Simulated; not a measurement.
## KCoF3: parallel and opposed starts: cost of one run

PBEsol with U = 2.1 eV on Co d; plane-wave spin-polarised DFT, collinear, default PAW files, self-consistent single point. The cell holds 10 atoms.

The shells start from the occupation matrices of the lowest run so far, in the hope that the orders share one orbital state.

This order needs a doubled cell of 10 atoms.

input.yaml reads:

```yaml
crystal:
  lattice:
    - [4.071, 0.0, 0.0]
    - [0.0, 8.142, 0.0]
    - [0.0, 4.071, 4.071]
  atoms:
    - { symbol: K, position: [0.0, 0.0, 0.0] }
    - { symbol: K, position: [0.0, 0.5, 0.0] }
    - { symbol: Co, position: [0.5, 0.0, 0.5], spin: 3.0 }
    - { symbol: Co, position: [0.5, 0.5, 0.5], spin: -3.0 }
    - { symbol: F, position: [0.0, 0.0, 0.5] }
    - { symbol: F, position: [0.0, 0.5, 0.5] }
    - { symbol: F, position: [0.5, 0.75, 0.5] }
    - { symbol: F, position: [0.5, 0.25, 0.5] }
    - { symbol: F, position: [0.5, 0.25, 0.0] }
    - { symbol: F, position: [0.5, 0.75, 0.0] }
magnetization:
  spin_polarized: true
kpoints:
  mp_grid: { grid: [8, 4, 8] }
hamiltonian:
  xc: pbesol
  hubbard:
    occupation_matrices:
      a1_more:
        matrix:
          - [0.9913, 0.0, 0.0, 0.0, 0.0]
          - [0.0, 0.998, 0.0, 0.0, 0.0]
          - [0.0, 0.0, 0.998, 0.0, 0.0]
          - [0.0, 0.0, 0.0, 0.9913, 0.0]
          - [0.0, 0.0, 0.0, 0.0, 0.998]
      a1_less:
        matrix:
          - [0.1638, 0.0662, 0.0662, 0.0, -0.1323]
          - [0.0662, 0.6599, -0.305, 0.1146, -0.305]
          - [0.0662, -0.305, 0.6599, -0.1146, -0.305]
          - [0.0, 0.1146, -0.1146, 0.1638, 0.0]
          - [-0.1323, -0.305, -0.305, 0.0, 0.6599]
    sites:
      - { site: 2, l: d, u_eff: 2.1, starting_ns: [{ spin: up, occupation_matrix: a1_more }, { spin: down, occupation_matrix: a1_less }] }
      - { site: 3, l: d, u_eff: 2.1, starting_ns: [{ spin: up, occupation_matrix: a1_less }, { spin: down, occupation_matrix: a1_more }] }
    projectors: ortho-atomic
scf:
  occupations: { method: fermi_dirac, width: 0.1 }
  lower_state_search: "off"
checkpoint:
  write: ground.run
  compress: false
  write_wavefunctions: false
  write_every: 100000
```

Launch:

```console
$ dft run input.yaml --threads 4 --pin off --max-ram 8192MiB --backend cpu --events-out ev --progress --plain --runs-dir out
```

The cutoff in use is 420 eV. For reference, a run of the same kind (10 atoms, 78 k-points, 60 bands, 2,699 plane waves and two spins; 17 SCF cycles) took 33 s and 1.2 GiB on the same hardware.

Q: Estimate wall time and peak memory on 4 threads of Arm Neoverse N1, shared host.

A cutoff of 420 eV is a sphere of radius 10.5 Å⁻¹, so a cell of 135 Å³ holds about V·G³/6π² = 2,637 plane waves. Symmetry cuts the 8×4×8 mesh from 256 to 132 points. The run has 132 k-points, 60 bands, 2,665 plane waves and two spins. Taking the work of a cycle as k-points × spins × bands × plane waves, that is 1.7 times the reference, or 56 s at the reference's 17 cycles. The run needed as many. One copy of the wavefunctions takes 0.63 GiB at 16 bytes a coefficient, against 0.38 GiB in the reference; grids, projectors and work arrays come on top. Measured: about 54 s, with a peak of 1.7 GiB. The estimate holds within 25 %.

[Logs and program files are shortened in this print: banners, set-up blocks, solver, clock and traceback lines can be left out without a mark of their own.]

[Logs are printed without paths, hosts, clocks, repeated set-up lines and the standing remarks that a program may print on its own settings, such as how far it seeks lower states.]

[Hosts, paths, dates, database ids (printed as entryN), source tags and the programs' standing remarks are cut or masked in the printed files.]

[Where a cell is said to come from a database of computed structures, the database is the Materials Project.]
